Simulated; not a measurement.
# In_Si (−1) in a 126-atom cell of Si3N4 (P6_3/m)

Wanted: the geometry of In_Si at charge −1 in Si3N4 (P6_3/m), and the states that it brings. We take a cell of 126 host atoms with 1 Si taken out and 1 In put in.

Program: an electronic-structure code. Level of theory: plane-wave PAW DFT, PBEsol; relaxation and single points of a defect supercell at fixed charge in a uniform background. Results are calculated unless marked as measured.

**1. The starting structure**

The cell holds 126 atoms: 53 Si, 72 N and 1 In. Its edges and angles: a = 13.206 Å, b = 13.206 Å, c = 8.731 Å, α = 90.0°, β = 90.0°, γ = 120.0°. It derives from Si3N4 (space group P6_3/m). Nearest the centre at fractional (0.353, 0.473, 0.583): In44 at 0.00 Å, N62 at 1.73 Å, N113 at 1.74 Å, N71 at 1.74 Å, N67 at 1.74 Å, Si86 at 2.91 Å, Si2 at 2.91 Å, Si56 at 3.00 Å. The cell carries charge −1.

The host's dielectric constants go in as inputs: (4.29, 4.29, 4.37) for the electrons alone, (8.29, 8.29, 8.25) with the ions, from a response run on this crystal (DFPT, PBEsol) at that run's own cell.

The cell's shortest repeat is 8.7 Å.

**2. Geometry, PBEsol**

Random displacements of about 0.05 Å break the site symmetry at the start, so that the relaxation can reach a distorted minimum if there is one. Forces are taken at one point at (¼, ¼, ¼). The cell holds 1 electron more than the neutral one, with a uniform background that keeps it neutral on the whole.

Contents of qm1.relax/input.yaml:

```yaml
crystal:
  lattice:
    - [11.43668588, 6.60297367, 0.0]
    - [-11.43668588, 6.60297367, 0.0]
    - [0.0, 0.0, 2.91025578]
  atoms:
    - { symbol: Si, position: [0.01950046, 0.80655545, 0.75] }
    - { symbol: Si, position: [0.3528338, 0.47322211, 0.75] }
    - { symbol: Si, position: [0.68616713, 0.13988878, 0.75] }
    - { symbol: Si, position: [0.21294502, 0.01950046, 0.25] }
    - { symbol: Si, position: [0.54627835, 0.68616713, 0.25] }
    - { symbol: Si, position: [0.87961168, 0.3528338, 0.25] }
    - { symbol: Si, position: [0.13988878, 0.45372165, 0.25] }
    - { symbol: Si, position: [0.47322211, 0.12038832, 0.25] }
    - { symbol: Si, position: [0.80655545, 0.78705498, 0.25] }
    - { symbol: Si, position: [0.19344455, 0.21294502, 0.75] }
    - { symbol: Si, position: [0.52677789, 0.87961168, 0.75] }
    - { symbol: Si, position: [0.86011122, 0.54627835, 0.75] }
    - { symbol: Si, position: [0.12038832, 0.6471662, 0.75] }
    - { symbol: Si, position: [0.45372165, 0.31383287, 0.75] }
    - { symbol: Si, position: [0.78705498, 0.98049954, 0.75] }
    - { symbol: Si, position: [0.31383287, 0.86011122, 0.25] }
    - { symbol: Si, position: [0.6471662, 0.52677789, 0.25] }
    - { symbol: Si, position: [0.98049954, 0.19344455, 0.25] }
    - { symbol: "N", position: [0.0, 0.66666667, 0.75] }
    - { symbol: "N", position: [0.33333333, 0.33333333, 0.75] }
    - { symbol: "N", position: [0.66666667, 0.0, 0.75] }
    - { symbol: "N", position: [0.0, 0.33333333, 0.25] }
    - { symbol: "N", position: [0.33333333, 0.0, 0.25] }
    - { symbol: "N", position: [0.66666667, 0.66666667, 0.25] }
    - { symbol: "N", position: [0.21345843, 0.45653274, 0.75] }
    - { symbol: "N", position: [0.54679176, 0.12319941, 0.75] }
    - { symbol: "N", position: [0.8801251, 0.78986608, 0.75] }
    - { symbol: "N", position: [0.09025902, 0.8801251, 0.25] }
    - { symbol: "N", position: [0.42359235, 0.54679176, 0.25] }
    - { symbol: "N", position: [0.75692569, 0.21345843, 0.25] }
    - { symbol: "N", position: [0.12319941, 0.57640765, 0.25] }
    - { symbol: "N", position: [0.45653274, 0.24307431, 0.25] }
    - { symbol: "N", position: [0.78986608, 0.90974098, 0.25] }
    - { symbol: "N", position: [0.21013392, 0.09025902, 0.75] }
    - { symbol: "N", position: [0.54346726, 0.75692569, 0.75] }
    - { symbol: "N", position: [0.87680059, 0.42359235, 0.75] }
    - { symbol: "N", position: [0.1198749, 0.21013392, 0.25] }
    - { symbol: "N", position: [0.45320824, 0.87680059, 0.25] }
    - { symbol: "N", position: [0.78654157, 0.54346726, 0.25] }
    - { symbol: "N", position: [0.24307431, 0.78654157, 0.75] }
    - { symbol: "N", position: [0.57640765, 0.45320824, 0.75] }
    - { symbol: "N", position: [0.90974098, 0.1198749, 0.75] }
  supercell: [1, 1, 3]
  defects: [{ substitution: { at: 43, symbol: In } }]
total_charge: -1
basis:
  ecutwfc: 420
  xc_grid: 2
hamiltonian:
  xc: pbesol
  pseudopotentials: { kind: paw, paw: { folder: soft_1 }, xc_functional: pbe }
kpoints:
  mp_grid: { grid: [1, 1, 1], shift: [0.25, 0.25, 0.25] }
scf:
  occupations: { method: fixed }
  max_iter: 60
output:
  forces: true
  charged_corrections: { epsilon: [4.29, 4.29, 4.37], static_epsilon: [8.29, 8.29, 8.25] }
relax:
  f_tol: 0.02
  max_steps: 80
  random_displacement: { amplitude: 0.05, seed: 1046 }
checkpoint:
  write: "../qm1.relax.run"
  compress: false
  write_wavefunctions: true
  write_every: 100000
```

Command:

```console
dft run input.yaml --threads 4 --pin off --max-ram 15073MiB --backend cpu --events-out ev --progress --plain --runs-dir out
```

Numbers of over 12 decimals in the logs are rounded to 6 here.

The program printed:

```text
[... repeated set-up lines and file paths are left out, and long positions are rounded to six places ...]
Engine: dft, aarch64-unknown-linux-gnu
Pseudopotentials: kind: paw
Pseudopotential: Si, paw, valence charge 4, recommended cutoff 420 eV (normal), soft_1/Si.paw
Pseudopotential: N, paw, valence charge 5, recommended cutoff 420 eV (normal), soft_1/N.paw
Pseudopotential: In, paw, valence charge 13, recommended cutoff 420 eV (normal), soft_1/In.paw
Functional definition: PBEsol
  exchange = pbesol_x
  correlation = pbesol_c
Crystal: 126 atoms, lattice volume = 1318.628 Å³
Basis set: ecut = 420 eV, 25805 PW (Γ), exchange–correlation on 180×180×120 points (8 copies of the dense FFT grid, shifted against one another)
Bands: 419, of which v1, the nominal top of the filled ones, is band 293 counted from 1 (292 counted from 0)
Symmetry: 1 space group operations
k-points: 1
Non-local potential: Si, projectors of the file, l = 0: 2, l = 1: 2, l = 2: 1
Non-local potential: N, projectors of the file, l = 0: 2, l = 1: 2, l = 2: 1
Non-local potential: In, projectors of the file, l = 0: 2, l = 1: 2, l = 2: 2, l = 3: 1
PAW form: soft (Blöchl's): semilocal exchange-correlation on the pseudo side does not see the compensation charge
PAW frozen core: Si, regenerated for the run's functional, and the local potential with it (the file was generated under x = pbe(κ = 0.804, μ = 0.219515), c = pbe(β = 0.066725))
PAW frozen core: N, regenerated for the run's functional, and the local potential with it (the file was generated under x = pbe(κ = 0.804, μ = 0.219515), c = pbe(β = 0.066725))
PAW frozen core: In, regenerated for the run's functional, and the local potential with it (the file was generated under x = pbe(κ = 0.804, μ = 0.219515), c = pbe(β = 0.066725))
PAW one-centre angular grid: Si, 110 points (default); XC on 64 Gauss nodes
PAW one-centre angular grid: N, 110 points (default); XC on 64 Gauss nodes
PAW one-centre angular grid: In, 590 points (default); XC on 64 Gauss nodes
Initial density: superposition of atomic densities (chi_scale 0.1, normalization cell, long waves kept (reshape's long-wave potential 0.30 eV rms))
Initial wavefunctions: pseudopotential atomic-orbital guess
Functional: x = pbesol(κ = 0.804, μ = 0.123457), c = pbesol(β = 0.046)
SCF iter   1: F=—  HF=-65940.529828 eV  |F-HF|=—  |Δ(HF+E_count)|=         —  Δρ=1.47e-1  dr2=3.08e2  ethr=3.10e-3  ⟨swp⟩=7.0  Hψ=1658  notcnv=0  defer=122
preconditioner: auto → Resta (q_TF=auto, 2.383 Å⁻¹)  ε∞=3.5  [insulator: Δε(μ)=5.802 eV  Ē_g=15.518 eV  n_scr=282 (ndim 8)  ℏωp=24.8 eV  f_vac=0.010  ε∞_Penn≈3.5]
SCF iter   2: F=—  HF=-65847.518378 eV  |F-HF|=—  |Δ(HF+E_count)|=    9.30e1  Δρ=4.84e-2  dr2=1.88e1  ethr=3.10e-3  ⟨swp⟩=4.0  Hψ=948  notcnv=0  defer=122
SCF iter   3: F=—  HF=-65843.877721 eV  |F-HF|=—  |Δ(HF+E_count)|=    3.64e0  Δρ=2.36e-2  dr2=4.26e0  ethr=3.10e-3  ⟨swp⟩=3.0  Hψ=303  notcnv=0  defer=123
SCF iter   4: F=—  HF=-65843.221690 eV  |F-HF|=—  |Δ(HF+E_count)|=   6.56e-1  Δρ=2.92e-3  dr2=1.24e-1  ethr=7.27e-4  ⟨swp⟩=4.0  Hψ=733  notcnv=0  defer=123
SCF iter   5: F=—  HF=-65843.234468 eV  |F-HF|=—  |Δ(HF+E_count)|=   1.28e-2  Δρ=1.49e-3  dr2=3.32e-2  ethr=2.11e-5  ⟨swp⟩=3.0  Hψ=589  notcnv=0  defer=124
SCF iter   6: F=—  HF=-65843.242708 eV  |F-HF|=—  |Δ(HF+E_count)|=   8.24e-3  Δρ=5.22e-4  dr2=5.18e-3  ethr=5.67e-6  ⟨swp⟩=2.0  Hψ=523  notcnv=0  defer=124
SCF iter   7: F=—  HF=-65843.245899 eV  |F-HF|=—  |Δ(HF+E_count)|=   3.19e-3  Δρ=2.15e-4  dr2=9.47e-4  ethr=8.85e-7  ⟨swp⟩=2.0  Hψ=667  notcnv=0  defer=124
SCF iter   8: F=—  HF=-65843.246527 eV  |F-HF|=—  |Δ(HF+E_count)|=   6.28e-4  Δρ=8.20e-5  dr2=1.10e-4  ethr=1.62e-7  ⟨swp⟩=2.0  Hψ=584  notcnv=0  defer=124
SCF iter   9: F=—  HF=-65843.246649 eV  |F-HF|=—  |Δ(HF+E_count)|=   1.22e-4  Δρ=3.51e-5  dr2=1.56e-5  ethr=1.87e-8  ⟨swp⟩=2.0  Hψ=593  notcnv=0  defer=124
SCF iter  10: F=-65843.246654 eV  HF=-65843.246653 eV  |F-HF|=1.21e-6  |Δ(HF+E_count)|=   4.05e-6  Δρ=8.10e-6  dr2=1.02e-6  ethr=1.71e-9  ⟨swp⟩=4.0  Hψ=1253  notcnv=0
SCF 1 converged in 10 iterations: F = -65843.246654 eV  dr2 = 1.02e-6
  greatest PAW one-centre occupation: 0.988 electrons in one spin orbital (limit 2), on the In atom at site 43 (counted from 0), in its partial waves of l = 2
relax step   1: F+E_penalty+E_count = -65843.24665432 eV  Δ(F+E_penalty+E_count) = +0.000e0 eV  max|allowed force component| = 1.710e1 eV/Å  Δτ_max = 0.0000 Å  (10 SCF iters, dr2 threshold 1.00e-5 eV, accepted)
[... the SCF cycles and remarks between the steps are left out from here to the last step ...]
relax step   2: F+E_penalty+E_count = -65851.67618433 eV  Δ(F+E_penalty+E_count) = -8.430e0 eV  max|allowed force component| = 4.606e0 eV/Å  Δτ_max = 0.1956 Å  (6 SCF iters, dr2 threshold 1.00e-4 eV, accepted)
relax step   3: F+E_penalty+E_count = -65854.08827370 eV  Δ(F+E_penalty+E_count) = -2.412e0 eV  max|allowed force component| = 7.089e-1 eV/Å  Δτ_max = 0.1334 Å  (6 SCF iters, dr2 threshold 1.00e-4 eV, accepted)
relax step   4: F+E_penalty+E_count = -65854.20018998 eV  Δ(F+E_penalty+E_count) = -1.119e-1 eV  max|allowed force component| = 2.162e-1 eV/Å  Δτ_max = 0.0638 Å  (5 SCF iters, dr2 threshold 3.14e-5 eV, accepted)
relax step   5: F+E_penalty+E_count = -65854.20977458 eV  Δ(F+E_penalty+E_count) = -9.585e-3 eV  max|allowed force component| = 2.527e-1 eV/Å  Δτ_max = 0.0385 Å  (6 SCF iters, dr2 threshold 2.92e-6 eV, accepted)
relax step   6: F+E_penalty+E_count = -65854.21365672 eV  Δ(F+E_penalty+E_count) = -3.882e-3 eV  max|allowed force component| = 2.461e-2 eV/Å  Δτ_max = 0.0226 Å  (5 SCF iters, dr2 threshold 5.94e-6 eV, accepted)
SCF iter   1: F=—  HF=-65854.214986 eV  |F-HF|=—  |Δ(HF+E_count)|=         —  Δρ=2.35e-4  dr2=6.00e-4  ethr=1.21e-6  ⟨swp⟩=4.0  Hψ=803  notcnv=0  defer=124
SCF iter   2: F=—  HF=-65854.214811 eV  |F-HF|=—  |Δ(HF+E_count)|=   1.75e-4  Δρ=1.22e-4  dr2=1.55e-4  ethr=1.02e-7  ⟨swp⟩=2.0  Hψ=647  notcnv=0  defer=121
SCF iter   3: F=—  HF=-65854.214731 eV  |F-HF|=—  |Δ(HF+E_count)|=   8.06e-5  Δρ=2.72e-5  dr2=7.40e-6  ethr=2.65e-8  ⟨swp⟩=2.0  Hψ=551  notcnv=0  defer=121
SCF iter   4: F=—  HF=-65854.214033 eV  |F-HF|=—  |Δ(HF+E_count)|=   6.98e-4  Δρ=7.78e-6  dr2=6.15e-7  ethr=1.26e-9  ⟨swp⟩=2.0  Hψ=591  notcnv=0  defer=121
SCF iter   5: F=-65854.214033 eV  HF=-65854.214033 eV  |F-HF|=4.86e-9  |Δ(HF+E_count)|=   7.14e-9  Δρ=1.86e-6  dr2=5.15e-8  ethr=1.71e-11  ⟨swp⟩=4.0  Hψ=1273  notcnv=0
SCF 7 converged in 5 iterations: F = -65854.214033 eV  dr2 = 5.15e-8
relax step   7: F+E_penalty+E_count = -65854.21403263 eV  Δ(F+E_penalty+E_count) = -3.759e-4 eV  max|allowed force component| = 3.259e-3 eV/Å  Δτ_max = 0.0072 Å  (5 SCF iters, accepted)
NSCF: frozen V_eff on 1 k-points
the band table was solved once a step of the walk had ended and its energy, with any forces and stress, was formed, with the checks that follow a solve (2220 applications of the Hamiltonian). They found nothing against the state; [...]
SCF converged after 5 iterations
Free energy (F): -65854.214033 eV
Harris-Foulkes:  -65854.214033 eV  (|F-HF|=4.86e-9)
Internal energy: -65854.214033 eV  (E = F + TS)
E sigma→0 (E₀):  -65854.214033 eV
Fermi energy:    8.168125 eV
--- Per-component energies (eV) ---
  E_band       = 509.956480
  E_kinetic    = 12168.457327
  E_local      = -19572.962629  (includes V_loc(G=0)·N_el)
  E_nonlocal   = 3989.379178
  E_hartree    = 7000.889177
  E_xc         = -7476.042473
  E_vxc        = -8194.529359  (∫ρ·V_xc dr)
  E_paw        = -39442.343087  (= ΣΔE_a)
  E_vpaw       = -1882.226897  (= ΣTr[D̂ρ^β])
  E_aug_tail   = 0.065050  (compensation charges beyond the density's cutoff)
  E_ewald      = -22525.588309
  E_core_change = 3.931735  (= ΣΔE_core)
  E_smearing   = -0.000000  (= −TS)
  E_closure    = -0.000000  (closes the sum)
  E_deformation_potential = -16.402853  (in the stress; not in F)
  Σ components = -65854.214033   (vs F -65854.214033, Δ=0.00e0)
--- Forces (eV/Å), atoms counted from 1 ---
  atom   1  Si    -0.00082186    -0.00022468    -0.00046609
  atom   2  Si    -0.00048098     0.00019700     0.00049966
  [... 41 atoms left out ...]
  atom  44  In    -0.00037957    -0.00326030     0.00108214
  [... 2 atoms left out ...]
  atom  47  Si    -0.00029174     0.00057199    -0.00144850
  [... 4 atoms left out ...]
  atom  52  Si     0.00069102     0.00116986    -0.00021807
  [... 3 atoms left out ...]
  atom  56  Si     0.00231823     0.00005789    -0.00034292
  [... 5 atoms left out ...]
  atom  62  N     -0.00063083     0.00039869     0.00021201
  [... 4 atoms left out ...]
  atom  67  N      0.00133272    -0.00095227     0.00003169
  [... 3 atoms left out ...]
  atom  71  N      0.00058722    -0.00118674     0.00118638
  [... 14 atoms left out ...]
  atom  86  Si    -0.00027868     0.00105984    -0.00117578
  [... 26 atoms left out ...]
  atom 113  N     -0.00014799    -0.00070857    -0.00168477
  [... 13 atoms left out ...]
  max |Σ_I F_I| component: 1.34e-4 eV/Å
--- Charged-cell corrections in eV (Makov–Payne, q = -1.000 e, ε = [8.290, 8.290, 8.250]) ---
  F (periodic)     = -65854.214033  (uncorrected; the corrections below are reported, never added to it)
  E_corr1          = +0.218289  (monopole, q²α_M/2ε̄L, of the cell on which ε is isotropic)
  F Makov-Payne    = -65853.995743  (F + E_corr1; no measured alignment; for a localised charge, not one spread in a band: unchecked)
  no potential alignment in this run, which stands beside a crystal: run the host's input off dft write-host-input, and read the two finished runs by dft place-levels (neither reads a slab, a wire or a sheet, whose cell leaves a vacuum)
--- Band table (eV) ---
  k-point 0: bands = ["-9.7862", "-9.6494", "-9.5055", "-9.1494", [... 411 left out ...] "17.2711", "17.3065", "17.3264", "17.3390"]
--- Relaxed structure (7 steps of the walk, 7 accepted, 0 SCFs on fresh bases) ---
  F+E_penalty+E_count = -65854.21403263 eV   max|allowed force component| = 3.259e-3 eV/Å
  atoms:
    - { symbol: Si, position: [0.019320, 0.805775, 0.248373] }
    - { symbol: Si, position: [0.353278, 0.476498, 0.246129] }
    [... 41 atoms left out ...]
    - { symbol: In, position: [0.359090, 0.474171, 0.583056] }
    [... 2 atoms left out ...]
    - { symbol: Si, position: [0.553245, 0.692688, 0.411434] }
    [... 4 atoms left out ...]
    - { symbol: Si, position: [0.189156, 0.203602, 0.583065] }
    [... 3 atoms left out ...]
    - { symbol: Si, position: [0.455534, 0.308303, 0.583066] }
    [... 5 atoms left out ...]
    - { symbol: N, position: [0.329220, 0.308476, 0.583071] }
    [... 4 atoms left out ...]
    - { symbol: N, position: [0.195605, 0.452753, 0.583044] }
    [... 3 atoms left out ...]
    - { symbol: N, position: [0.436876, 0.559137, 0.389525] }
    [... 14 atoms left out ...]
    - { symbol: Si, position: [0.353281, 0.476489, 0.919990] }
    [... 26 atoms left out ...]
    - { symbol: N, position: [0.436904, 0.559108, 0.776596] }
    [... 13 atoms left out ...]
```

It took 3.5 min on 4 threads of Arm Neoverse V1, shared host; peak memory 3.1 GiB.

The steps of the relaxation:

| step | energy less that of the first step (eV) | largest force component (eV/Å) |
| --- | --- | --- |
| 1 | 0.0000 | 17.0958 |
| 2 | -8.4295 | 4.6056 |
| 3 | -10.8416 | 0.7089 |
| 4 | -10.9535 | 0.2162 |
| 5 | -10.9631 | 0.2527 |
| 6 | -10.9670 | 0.0246 |
| 7 | -10.9674 | 0.0033 |

The atoms that moved most (Å, from the sites as typed, ahead of the random displacement, the mean shift of all atoms taken out):

| atom | dx | dy | dz | length |
| --- | --- | --- | --- | --- |
| N62 | 0.237 | -0.191 | 0.000 | 0.305 |
| N113 | 0.012 | 0.169 | 0.235 | 0.290 |
| N71 | 0.011 | 0.169 | -0.235 | 0.290 |
| N67 | -0.161 | -0.143 | 0.000 | 0.215 |
| N76 | 0.023 | -0.151 | 0.000 | 0.153 |
| N35 | 0.009 | 0.132 | -0.028 | 0.135 |
| N119 | 0.009 | 0.132 | 0.028 | 0.135 |
| Si52 | 0.058 | -0.090 | 0.000 | 0.107 |

The largest force component ends at 0.0033 eV/Å, within the tolerance of 0.02 eV/Å. The energy fell by 10.97 eV, counted from the randomly displaced start.

Neighbours of In44 at the end:

| atom | distance (Å) |
| --- | --- |
| N71 | 2.004 |
| N113 | 2.004 |
| N62 | 2.020 |
| N67 | 2.032 |
| Si2 | 2.943 |
| Si86 | 2.943 |
| N83 | 2.989 |
| Si56 | 3.035 |

(Part 1 of 2 ends here.)

[Logs are printed without paths, hosts, clocks, repeated set-up lines and the standing remarks that a program may print on its own settings, such as how far it seeks lower states.]

[Hosts, paths, dates, database ids (printed as entryN), source tags and the programs' standing remarks are cut or masked in the printed files.]

[A defect's name tells the site on which it was built; relaxed atoms can leave that site.]

[For some hosts the program warned that the k-mesh of the response run may be too coarse for force constants and the static dielectric constant; such warnings are not shown here.]
